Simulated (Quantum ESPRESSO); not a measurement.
# Carriers in SnO2, part 3 of 7

Aim: where do the bands of SnO2 have their extrema, how heavy are electrons and holes, and what Seebeck coefficient follows?

Quantum ESPRESSO 7.5; DFT PBEsol, scalar-relativistic, plane waves, GBRV ultrasoft pseudopotentials.

So far, gap on the ground-state mesh (eV): step 2 (a first look on a coarse mesh) 1.78; step 3 (relaxing the structure) 2.08. The relaxed cell has a = 8.897 Å (conventional setting).

**4. Ground state**

The self-consistent density of the unstrained cell, on which its band runs build.

File scf.in:

```
&CONTROL
  calculation = 'scf'
  prefix      = 'x'
  outdir      = './tmp'
  pseudo_dir  = './pseudo'
  tprnfor     = .true.
  tstress     = .true.
/
&SYSTEM
  ibrav       = 0
  nat         = 12
  ntyp        = 2
  ecutwfc     = 45.0
  ecutrho     = 270.0
  occupations = 'fixed'
  nbnd        = 54
/
&ELECTRONS
  conv_thr         = 1.0d-12
  mixing_beta      = 0.7
  electron_maxstep = 100
/
ATOMIC_SPECIES
 Sn    118.7100  Sn.upf
 O      15.9990  O.upf
CELL_PARAMETERS angstrom
     0.000000000    4.448377081    4.448377081
     4.448377081    0.000000000    4.448377081
     4.448377081    4.448377081    0.000000000
ATOMIC_POSITIONS crystal
 Sn     0.125000000   0.125000000   0.625000000
 Sn     0.625000000   0.125000000   0.125000000
 Sn     0.125000000   0.625000000   0.125000000
 Sn     0.125000000   0.125000000   0.125000000
 O      0.889881770   0.889881770   0.889881770
 O      0.889881770   0.330354691   0.889881770
 O      0.889881770   0.889881770   0.330354691
 O      0.330354691   0.889881770   0.889881770
 O      0.919645309   0.360118230   0.360118230
 O      0.360118230   0.360118230   0.919645309
 O      0.360118230   0.919645309   0.360118230
 O      0.360118230   0.360118230   0.360118230
K_POINTS automatic
 6 6 6 0 0 0
```

Run with:

```sh
> OMP_NUM_THREADS=1 mpirun -n 4 pw.x -nk 4 -in scf.in > scf.out
```

Log:

```text
[banner, memory and clock lines left out]
Program PWSCF v.7.5

     Message from routine setup:
     using ibrav=0 with symmetry is DISCOURAGED, use correct ibrav instead

     G-vector sticks info

     bravais-lattice index     =            0
     lattice parameter (alat)  =      11.8882  a.u.
     unit-cell volume          =    1188.0409 (a.u.)^3
     number of atoms/cell      =           12
     number of atomic types    =            2
     number of electrons       =       104.00
     number of Kohn-Sham states=           54
     kinetic-energy cutoff     =      45.0000  Ry
     charge density cutoff     =     270.0000  Ry
     scf convergence threshold =      1.0E-12
     mixing beta               =       0.7000
     number of iterations used =            8  plain     mixing
     Exchange-correlation= SLA  PW   PSX  PSC
                           (   1   4  10   8   0   0   0)

     celldm(1)=  11.888182  celldm(2)=   0.000000  celldm(3)=   0.000000
     celldm(4)=   0.000000  celldm(5)=   0.000000  celldm(6)=   0.000000

     crystal axes: (cart. coord. in units of alat)
               a(1) = (   0.000000   0.707107   0.707107 )
               a(2) = (   0.707107   0.000000   0.707107 )
               a(3) = (   0.707107   0.707107   0.000000 )

     reciprocal axes: (cart. coord. in units 2 pi/alat)
               b(1) = ( -0.707107  0.707107  0.707107 )
               b(2) = (  0.707107 -0.707107  0.707107 )
               b(3) = (  0.707107  0.707107 -0.707107 )

     PseudoPot. # 1 for Sn read from file:
     ./pseudo/Sn.upf
     Pseudo is Ultrasoft + core correction, Zval = 14.0
     Using radial grid of  891 points,  6 beta functions with:
                l(1) =   0
                l(2) =   0
                l(3) =   1
                l(4) =   1
                l(5) =   2
                l(6) =   2
     Q(r) pseudized with  8 coefficients,  rinner =    1.350   1.350   1.350
                                                       1.350   1.350

     PseudoPot. # 2 for O  read from file:
     ./pseudo/O.upf
     Pseudo is Ultrasoft + core correction, Zval =  6.0
     Using radial grid of  737 points,  5 beta functions with:
                l(1) =   0
                l(2) =   0
                l(3) =   1
                l(4) =   1
                l(5) =   2
     Q(r) pseudized with  8 coefficients,  rinner =    0.900   0.900   0.900
                                                       0.900   0.900

     atomic species   valence    mass     pseudopotential
     Sn               14.00   118.71000     Sn( 1.00)
     O                 6.00    15.99900     O ( 1.00)

     48 Sym. Ops., with inversion, found (24 have fractional translation)

   Cartesian axes

     site n.     atom                  positions (alat units)
         1        Sn     tau(   1) = (   0.5303301   0.5303301   0.1767767  )
         2        Sn     tau(   2) = (   0.1767767   0.5303301   0.5303301  )
         3        Sn     tau(   3) = (   0.5303301   0.1767767   0.5303301  )
         4        Sn     tau(   4) = (   0.1767767   0.1767767   0.1767767  )
         5        O      tau(   5) = (   1.2584829   1.2584829   1.2584829  )
         6        O      tau(   6) = (   0.8628375   1.2584829   0.8628375  )
         7        O      tau(   7) = (   0.8628375   0.8628375   1.2584829  )
         8        O      tau(   8) = (   1.2584829   0.8628375   0.8628375  )
         9        O      tau(   9) = (   0.5092841   0.9049295   0.9049295  )
        10        O      tau(  10) = (   0.9049295   0.9049295   0.5092841  )
        11        O      tau(  11) = (   0.9049295   0.5092841   0.9049295  )
        12        O      tau(  12) = (   0.5092841   0.5092841   0.5092841  )

     number of k points=    16
                       cart. coord. in units 2pi/alat
        k(    1) = (   0.0000000   0.0000000   0.0000000), wk =   0.0092593
        k(    2) = (   0.1178511   0.1178511  -0.1178511), wk =   0.0740741
        k(    3) = (   0.2357023   0.2357023  -0.2357023), wk =   0.0740741
        k(    4) = (  -0.3535534  -0.3535534   0.3535534), wk =   0.0370370
        k(    5) = (   0.2357023   0.0000000  -0.0000000), wk =   0.0555556
        k(    6) = (   0.3535534   0.1178511  -0.1178511), wk =   0.2222222
        k(    7) = (  -0.2357023  -0.4714045   0.4714045), wk =   0.2222222
        k(    8) = (  -0.1178511  -0.3535534   0.3535534), wk =   0.2222222
        k(    9) = (   0.0000000  -0.2357023   0.2357023), wk =   0.1111111
        k(   10) = (   0.4714045   0.0000000  -0.0000000), wk =   0.0555556
        k(   11) = (  -0.1178511  -0.5892557   0.5892557), wk =   0.2222222
        k(   12) = (  -0.0000000  -0.4714045   0.4714045), wk =   0.1111111
        k(   13) = (  -0.7071068   0.0000000   0.0000000), wk =   0.0277778
        k(   14) = (  -0.2357023  -0.4714045   0.7071068), wk =   0.2222222
        k(   15) = (  -0.1178511  -0.3535534   0.5892557), wk =   0.2222222
        k(   16) = (  -0.7071068   0.2357023   0.0000000), wk =   0.1111111

     Dense  grid:    89115 G-vectors     FFT dimensions: (  64,  64,  64)

     Smooth grid:    48455 G-vectors     FFT dimensions: (  60,  60,  60)

     Check: negative core charge=   -0.000003

     Initial potential from superposition of free atoms

     starting charge      99.9998, renormalised to     104.0000
     Starting wfcs are   68 randomized atomic wfcs

     per-process dynamical memory:   100.4 Mb

     Self-consistent Calculation

     iteration #  1     ecut=    45.00 Ry     beta= 0.70
     Davidson diagonalization with overlap
     ethr =  1.00E-02,  avg # of iterations =  2.0

     total energy              =    -892.08744128 Ry
     estimated scf accuracy    <       3.20784322 Ry

     iteration #  2     ecut=    45.00 Ry     beta= 0.70
     Davidson diagonalization with overlap
     ethr =  3.08E-03,  avg # of iterations =  4.0

     total energy              =    -893.00803729 Ry
     estimated scf accuracy    <       3.13262880 Ry

     iteration #  3     ecut=    45.00 Ry     beta= 0.70
     Davidson diagonalization with overlap
     ethr =  3.01E-03,  avg # of iterations =  3.0

     total energy              =    -893.60377448 Ry
     estimated scf accuracy    <       0.02141826 Ry

     iteration #  4     ecut=    45.00 Ry     beta= 0.70
     Davidson diagonalization with overlap
     ethr =  2.06E-05,  avg # of iterations =  6.8

     total energy              =    -893.62053113 Ry
     estimated scf accuracy    <       0.01831036 Ry

     iteration #  5     ecut=    45.00 Ry     beta= 0.70
     Davidson diagonalization with overlap
     ethr =  1.76E-05,  avg # of iterations =  3.5

[...]
estimated scf accuracy    <       0.00000059 Ry

     iteration #  8     ecut=    45.00 Ry     beta= 0.70
     Davidson diagonalization with overlap
     ethr =  5.64E-10,  avg # of iterations =  7.1

     total energy              =    -893.62557864 Ry
     estimated scf accuracy    <       0.00000151 Ry

     iteration #  9     ecut=    45.00 Ry     beta= 0.70
     Davidson diagonalization with overlap
     ethr =  5.64E-10,  avg # of iterations =  3.1

     total energy              =    -893.62557867 Ry
     estimated scf accuracy    <       0.00000023 Ry

     iteration # 10     ecut=    45.00 Ry     beta= 0.70
     Davidson diagonalization with overlap
     ethr =  2.17E-10,  avg # of iterations =  3.4

     total energy              =    -893.62557873 Ry
     estimated scf accuracy    <          9.3E-10 Ry

     iteration # 11     ecut=    45.00 Ry     beta= 0.70
     Davidson diagonalization with overlap
     ethr =  8.93E-13,  avg # of iterations =  6.1

     total energy              =    -893.62557873 Ry
     estimated scf accuracy    <          2.8E-09 Ry

     iteration # 12     ecut=    45.00 Ry     beta= 0.70
     Davidson diagonalization with overlap
     ethr =  8.93E-13,  avg # of iterations =  2.0

     total energy              =    -893.62557873 Ry
     estimated scf accuracy    <          1.0E-09 Ry

     iteration # 13     ecut=    45.00 Ry     beta= 0.70
     Davidson diagonalization with overlap
     ethr =  8.93E-13,  avg # of iterations =  4.0

     total energy              =    -893.62557873 Ry
     estimated scf accuracy    <          1.3E-10 Ry

     iteration # 14     ecut=    45.00 Ry     beta= 0.70
     Davidson diagonalization with overlap
     ethr =  1.29E-13,  avg # of iterations =  2.0

     total energy              =    -893.62557873 Ry
     estimated scf accuracy    <          4.0E-11 Ry

     iteration # 15     ecut=    45.00 Ry     beta= 0.70
     Davidson diagonalization with overlap
     ethr =  1.00E-13,  avg # of iterations =  2.0

     End of self-consistent calculation

          k = 0.0000 0.0000 0.0000 (  5985 PWs)   bands (ev):

   -14.9639 -14.9639 -14.9639 -14.3954 -14.1274 -14.1274 -13.9629 -13.9629
   -13.9629 -13.9444 -13.9444 -13.9444 -13.8871 -13.8871 -13.7536 -13.7536
   -13.7536 -13.7131 -13.7131 -13.7131 -12.3875 -11.4427 -10.8227 -10.8227
   -10.8227  -9.1427  -9.1427  -9.1427  -0.7811  -0.7811  -0.7811   0.7642
     0.7642   1.3677   1.6729   3.1353   3.1353   3.1353   3.3796   3.3796
     3.3796   4.8747   4.8747   5.1925   5.1925   5.1925   5.2536   5.2536
     5.2536   5.6595   5.6595   5.6595   7.7388  11.2043

          k = 0.1179 0.1179-0.1179 (  6072 PWs)   bands (ev):

   -14.9588 -14.9168 -14.9168 -14.3652 -14.1409 -14.1409 -13.9881 -13.9881
   -13.9630 -13.9558 -13.9558 -13.9450 -13.8966 -13.8966 -13.7865 -13.7587
   -13.7587 -13.7404 -13.7404 -13.7137 -12.3493 -11.4986 -10.8595 -10.6941
   -10.6941  -9.2450  -9.2450  -9.1085  -0.7494  -0.7494  -0.6284   0.9011
     0.9011   1.3625   1.7300   2.9100   3.1066   3.1066   3.3211   3.3211
     3.4160   4.7096   4.7096   5.0274   5.1230   5.1230   5.1410   5.2794
     5.2794   5.5904   5.6228   5.6228   8.1598  11.2513

          k = 0.2357 0.2357-0.2357 (  6051 PWs)   bands (ev):

   -14.9482 -14.7874 -14.7874 -14.2865 -14.2599 -14.2599 -14.0380 -14.0380
   -13.9606 -13.9449 -13.9312 -13.9312 -13.9004 -13.9004 -13.8685 -13.8084
   -13.8084 -13.7504 -13.7504 -13.7135 -12.2483 -11.6454 -10.9154 -10.3725
   -10.3725  -9.5195  -9.5195  -9.0468  -0.6825  -0.6825  -0.2443   1.2194
[...]
5.3298   5.4366   5.5324   5.5324   8.9715  11.1865

          k =-0.3536-0.3536 0.3536 (  6062 PWs)   bands (ev):

[...]
5.3912   5.3912   5.4496   5.4496   9.4413  11.0068

          k = 0.2357 0.0000-0.0000 (  6054 PWs)   bands (ev):

[...]
5.2275   5.5059   5.6487   5.6487   8.2947  11.1970

          k = 0.3536 0.1179-0.1179 (  6057 PWs)   bands (ev):

[...]
5.2762   5.3580   5.5750   5.6124   8.9640  11.1692

          k =-0.2357-0.4714 0.4714 (  6058 PWs)   bands (ev):

[...]
5.2860   5.3683   5.4420   5.5346   9.5949  11.0049

          k =-0.1179-0.3536 0.3536 (  6053 PWs)   bands (ev):

[...]
5.3977   5.3991   5.4452   5.4911   9.4209  11.0923

          k = 0.0000-0.2357 0.2357 (  6061 PWs)   bands (ev):

[...]
5.3529   5.5059   5.5309   5.5924   8.6932  11.2454

          k = 0.4714 0.0000-0.0000 (  6106 PWs)   bands (ev):

[...]
5.1459   5.1484   5.6357   5.6357   9.3915  11.0088

          k =-0.1179-0.5893 0.5893 (  6059 PWs)   bands (ev):

[...]
5.1707   5.2058   5.5706   5.6060   9.9687  10.7816

          k =-0.0000-0.4714 0.4714 (  6021 PWs)   bands (ev):

[...]
5.2663   5.3451   5.4514   5.5359   9.9969  10.8210

          k =-0.7071 0.0000 0.0000 (  6074 PWs)   bands (ev):

[...]
5.1005   5.1005   5.6308   5.6308  10.4005  10.4005

          k =-0.2357-0.4714 0.7071 (  6062 PWs)   bands (ev):

[...]
5.2497   5.3304   5.5377   5.5514   9.5733  11.0167

          k =-0.1179-0.3536 0.5893 (  6046 PWs)   bands (ev):

[...]
1.7061   1.8922   2.0909   2.1868   2.4623   2.7053   2.8771   3.0130
     3.8258   4.1143   4.2085   4.5731   4.6881   4.9189   5.0028   5.0510
     5.2876   5.3619   5.4662   5.5095   9.9982  10.8172

          k =-0.7071 0.2357 0.0000 (  6042 PWs)   bands (ev):

   -14.7370 -14.7370 -14.5516 -14.5516 -14.2936 -14.2936 -14.0717 -14.0717
   -13.9689 -13.9689 -13.9567 -13.9567 -13.9018 -13.9018 -13.8705 -13.8705
   -13.8132 -13.8132 -13.7597 -13.7597 -11.9529 -11.9529 -10.5158 -10.5158
    -9.9139  -9.9139  -9.4030  -9.4030  -0.5538  -0.5538   0.5754   0.5754
     1.9990   1.9990   2.1470   2.1470   2.4141   2.4141   2.9173   2.9173
     3.9599   3.9599   4.3401   4.3401   4.8270   4.8270   4.9677   4.9677
     5.2453   5.2453   5.5486   5.5486  10.4386  10.4386

     highest occupied, lowest unoccupied level (ev):     5.6595    7.7388

!    total energy              =    -893.62557873 Ry
     estimated scf accuracy    <          2.9E-13 Ry

     The total energy is the sum of the following terms:
     one-electron contribution =    -487.96583725 Ry
     hartree contribution      =     312.60477767 Ry
     xc contribution           =    -228.63985018 Ry
     ewald contribution        =    -489.62466898 Ry

     convergence has been achieved in  15 iterations

     Forces acting on atoms (cartesian axes, Ry/au):

     atom    1 type  1   force =    -0.00000000    0.00000000   -0.00000000
     atom    2 type  1   force =    -0.00000000    0.00000000    0.00000000
     atom    3 type  1   force =    -0.00000000    0.00000000   -0.00000000
     atom    4 type  1   force =    -0.00000000    0.00000000    0.00000000
     atom    5 type  2   force =    -0.00005333   -0.00005333   -0.00005333
     atom    6 type  2   force =     0.00005333   -0.00005333    0.00005333
     atom    7 type  2   force =     0.00005333    0.00005333   -0.00005333
     atom    8 type  2   force =    -0.00005333    0.00005333    0.00005333
     atom    9 type  2   force =     0.00005333   -0.00005333   -0.00005333
     atom   10 type  2   force =    -0.00005333   -0.00005333    0.00005333
     atom   11 type  2   force =    -0.00005333    0.00005333   -0.00005333
     atom   12 type  2   force =     0.00005333    0.00005333    0.00005333

     Total force =     0.000261     Total SCF correction =     0.000001

     Computing stress (Cartesian axis) and pressure

          total   stress  (Ry/bohr**3)                   (kbar)     P=        3.01
   0.00002047   0.00000000   0.00000000            3.01        0.00        0.00
   0.00000000   0.00002047   0.00000000            0.00        3.01        0.00
   0.00000000   0.00000000   0.00002047            0.00        0.00        3.01

     XML data file, charge density, pseudopotentials, collected wavefunctions
```

It took 65 s on 4 MPI ranks of Arm Neoverse V2, shared host; peak memory 0.22 GiB; 4.3 min of CPU time.

Numbers from this step:

```yaml
pressure: 0.301 GPa
```

At this level the gap is 2.08 eV on the k-mesh of the self-consistent run, which can miss the band edges.

(Continued in part 4 of 7.)

[Launcher and loader lines and one remark on files are left out of these logs.]

[Logs are printed without paths, hosts, clocks, repeated set-up lines and the standing remarks that a program may print on its own settings, such as how far it seeks lower states.]

[Hosts, paths, dates, database ids (printed as entryN), source tags and the programs' standing remarks are cut or masked in the printed files.]
